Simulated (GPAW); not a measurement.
# BN (Qingsongite): what the settings do to the optical spectrum, part 2 of 2

How far do the settings move the optical read-outs of BN (Qingsongite)?

GPAW 26.7.0; DFT, PBE, plane-wave PAW (GPAW data sets), scalar-relativistic, RPA, optical limit.

So far, electronic dielectric constant ε∞, mean over x, y and z (by symmetry where fewer were run): step 3 (dielectric function, RPA) 4.52.

**7. Scissors of 1 eV**

A scissors shift moves all empty bands up rigidly, as a cheap stand-in for the quasiparticle correction.

df.py reads:

```python
from gpaw.response.df import DielectricFunction

df = DielectricFunction('full.gpw', frequencies={'type': 'nonlinear', 'domega0': 0.03, 'omega2': 8},
                        ecut=70,
                        eta=0.12,
                        nbands=14,
                        eshift=1,
                        txt='df.txt')
for direction in ['x']:
    df.get_dielectric_function(xc='RPA', direction=direction, filename=f'df_{direction}.csv')
```

Started as:

```
> OMP_NUM_THREADS=1 python df.py
```

Numbers of over 12 decimals in the logs are rounded to 6 here.

The log of the run:

```text
Using integrator: PointIntegrator
NonLinearFrequencyDescriptor(from 0.000 to 64.253 eV, 496 points)
Nonperiodic BCs:  [False False False]
Using integrator: PointIntegrator
NonLinearFrequencyDescriptor(from 0.000 to 64.253 eV, 496 points)
Nonperiodic BCs:  [False False False]

Calculating chi0 body with:
    Ground state adapter containing:
    Number of spins: 1
    Number of kpoints: 6859
    Number of irreducible kpoints: 220
    Number of completely occupied states: 4
    Number of partially occupied states: 4

    Linear response parametrization:
    q_c: [0.0, 0.0, 0.0]
[...]
Calculating chi0 optical extensions with:
    Ground state adapter containing:
    Number of spins: 1
    Number of kpoints: 6859
    Number of irreducible kpoints: 220
    Number of completely occupied states: 4
    Number of partially occupied states: 4

    Linear response parametrization:
    Number of frequency points: 496
    Planewave cutoff: 70.0
    Number of bands: 14
    Number of planewaves: 15
    Broadening (eta): 0.12
Integrating chi0 head and wings.

Symmetries of q_c:
    Direct symmetries (Uq -> q): 24
    Indirect symmetries (TUq -> q): 24
In total 48 allowed symmetries.

220 groups of equivalent kpoints. 96.792535% reduction.

Integral kind: spectral function wings
```

It took 4.2 s on 1 thread of Arm Neoverse V1, shared host; peak memory 0.2 GiB.

Numbers from this step:

* electronic dielectric constant ε∞, mean over x, y and z (by symmetry where fewer were run): 4.268
* main peak of Im epsilon, first axis: 13.16 eV

The Im ε has structure finer than the step of the table below, so its rows give means over 0.5 eV, whole bins alone (the curve runs from 0 to 14.0 eV). Peaks (eV: height): base run 12.18: 14.6; scissors of 1 eV 13.17: 14.6.

The runs together. Im ε against photon energy; means over each step:

| photon energy (eV) | base run | scissors of 1 eV |
| --- | --- | --- |
| 0.5 | 0.00269 | 0.00211 |
| 1.0 | 0.00545 | 0.00427 |
| 1.5 | 0.00833 | 0.00650 |
| 2.0 | 0.0114 | 0.00886 |
| 2.5 | 0.0148 | 0.0114 |
| 3.0 | 0.0185 | 0.0142 |
| 3.5 | 0.0228 | 0.0173 |
| 4.0 | 0.0278 | 0.0208 |
| 4.5 | 0.0338 | 0.0249 |
| 5.0 | 0.0411 | 0.0297 |
| 5.5 | 0.0504 | 0.0356 |
| 6.0 | 0.0625 | 0.0428 |
| 6.5 | 0.0791 | 0.0519 |
| 7.0 | 0.103 | 0.0639 |
| 7.5 | 0.142 | 0.0804 |
| 8.0 | 0.214 | 0.104 |
| 8.5 | 0.450 | 0.143 |
| 9.0 | 1.79 | 0.216 |
| 9.5 | 4.25 | 0.450 |
| 10.0 | 6.85 | 1.80 |
| 10.5 | 7.56 | 4.25 |
| 11.0 | 9.49 | 6.84 |
| 11.5 | 11.6 | 7.57 |
| 12.0 | 14.2 | 9.49 |
| 12.5 | 11.5 | 11.6 |
| 13.0 | 8.42 | 14.2 |
| 13.5 | 6.46 | 11.5 |

ε∞ goes from 4.52 to 4.27, at about the same cost with the bands' step included (this step alone took 4.2 s, against 4.2 s).

**8. Scissors of 1.5 eV**

df.py, as its differences from that of step 7:

```diff
@@ -6,3 +6,3 @@
                         nbands=14,
-                        eshift=1,
+                        eshift=1.5,
                         txt='df.txt')
```

Started as:

```
> OMP_NUM_THREADS=1 python df.py
```

The log of the run:

```text
Using integrator: PointIntegrator
NonLinearFrequencyDescriptor(from 0.000 to 64.253 eV, 496 points)
Nonperiodic BCs:  [False False False]
Using integrator: PointIntegrator
NonLinearFrequencyDescriptor(from 0.000 to 64.253 eV, 496 points)
Nonperiodic BCs:  [False False False]

Calculating chi0 body with:
    Ground state adapter containing:
    Number of spins: 1
    Number of kpoints: 6859
    Number of irreducible kpoints: 220
    Number of completely occupied states: 4
    Number of partially occupied states: 4

    Linear response parametrization:
    q_c: [0.0, 0.0, 0.0]
[...]
Calculating chi0 optical extensions with:
    Ground state adapter containing:
    Number of spins: 1
    Number of kpoints: 6859
    Number of irreducible kpoints: 220
    Number of completely occupied states: 4
    Number of partially occupied states: 4

    Linear response parametrization:
    Number of frequency points: 496
    Planewave cutoff: 70.0
    Number of bands: 14
    Number of planewaves: 15
    Broadening (eta): 0.12
Integrating chi0 head and wings.

Symmetries of q_c:
    Direct symmetries (Uq -> q): 24
    Indirect symmetries (TUq -> q): 24
In total 48 allowed symmetries.

220 groups of equivalent kpoints. 96.792535% reduction.

Integral kind: spectral function wings
```

Run time: 4.2 s. Hardware: 1 thread; peak memory 0.2 GiB.

Numbers from this step:

- electronic dielectric constant ε∞, mean over x, y and z (by symmetry where fewer were run): 4.157

The Im ε has structure finer than the step of the table below, so its rows give means over 0.5 eV, whole bins alone (the curve runs from 0 to 14.0 eV). Peaks (eV: height): base run 12.18: 14.6; scissors of 1.5 eV 13.69: 14.6.

The runs together. Im ε against photon energy; means over each step:

```csv
photon energy (eV),base run,scissors of 1.5 eV
0.5,0.00269,0.00189
1.0,0.00545,0.00380
1.5,0.00833,0.00579
2.0,0.0114,0.00788
2.5,0.0148,0.0101
3.0,0.0185,0.0125
3.5,0.0228,0.0152
4.0,0.0278,0.0182
4.5,0.0338,0.0217
5.0,0.0411,0.0257
5.5,0.0504,0.0305
6.0,0.0625,0.0363
6.5,0.0791,0.0434
7.0,0.103,0.0525
7.5,0.142,0.0645
8.0,0.214,0.0810
8.5,0.450,0.105
9.0,1.79,0.143
9.5,4.25,0.216
10.0,6.85,0.454
10.5,7.56,1.80
11.0,9.49,4.25
11.5,11.6,6.86
12.0,14.2,7.55
12.5,11.5,9.50
13.0,8.42,11.6
13.5,6.46,14.2
```

ε∞ goes from 4.52 to 4.16, at about the same cost with the bands' step included (this step alone took 4.2 s, against 4.2 s).

**9. The ladder**

Times include the step that made the bands; memory is that of the last step alone.

Times are for 1 thread of Arm Neoverse V1, shared host. The series side by side:

| no. | run | electronic dielectric constant ε∞, mean over x, y and z (by symmetry where fewer were run) | time | memory (GiB) |
| --- | --- | --- | --- | --- |
| 1 | dielectric function, RPA | 4.517 | 26 s | 0.2 |
| 2 | scissors of 0.25 eV | 4.452 | 26 s | 0.2 |
| 3 | scissors of 0.5 eV | 4.388 | 26 s | 0.2 |
| 4 | scissors of 0.75 eV | 4.327 | 27 s | 0.2 |
| 5 | scissors of 1 eV | 4.268 | 26 s | 0.2 |
| 6 | scissors of 1.5 eV | 4.157 | 26 s | 0.2 |

**10. Summary of results**

```json
{"electronic dielectric constant ε∞, mean over x, y and z (by symmetry where fewer were run) (RPA)": "4.52", "main peak of Im epsilon, first axis": "12.2 eV"}
```

What this shows: ε∞ moves most in “scissors of 1.5 eV” (-8 %), “scissors of 1 eV” (-6 %) and “scissors of 0.75 eV” (-4 %). On the mesh the gap is 4.45 eV and the least direct gap 8.80 eV, so on this mesh the band edges lie at different points. Across the runs of step 9 the electronic dielectric constant ε∞, mean over x, y and z (by symmetry where fewer were run) runs from 4.16 (scissors of 1.5 eV) to 4.52 (dielectric function, RPA). Excitons and phonon-assisted transitions are missing; PBE gaps are as a rule too small, which pulls the onset down and ε∞ up. The sum runs over mesh points, so small or evenly spaced maxima can still be ripples of the mesh.

[Machine, clock and banner lines and Python warnings are left out of the logs.]

[Logs are printed without paths, hosts, clocks, repeated set-up lines and the standing remarks that a program may print on its own settings, such as how far it seeks lower states.]

[Hosts, paths, dates, database ids (printed as entryN), source tags and the programs' standing remarks are cut or masked in the printed files.]
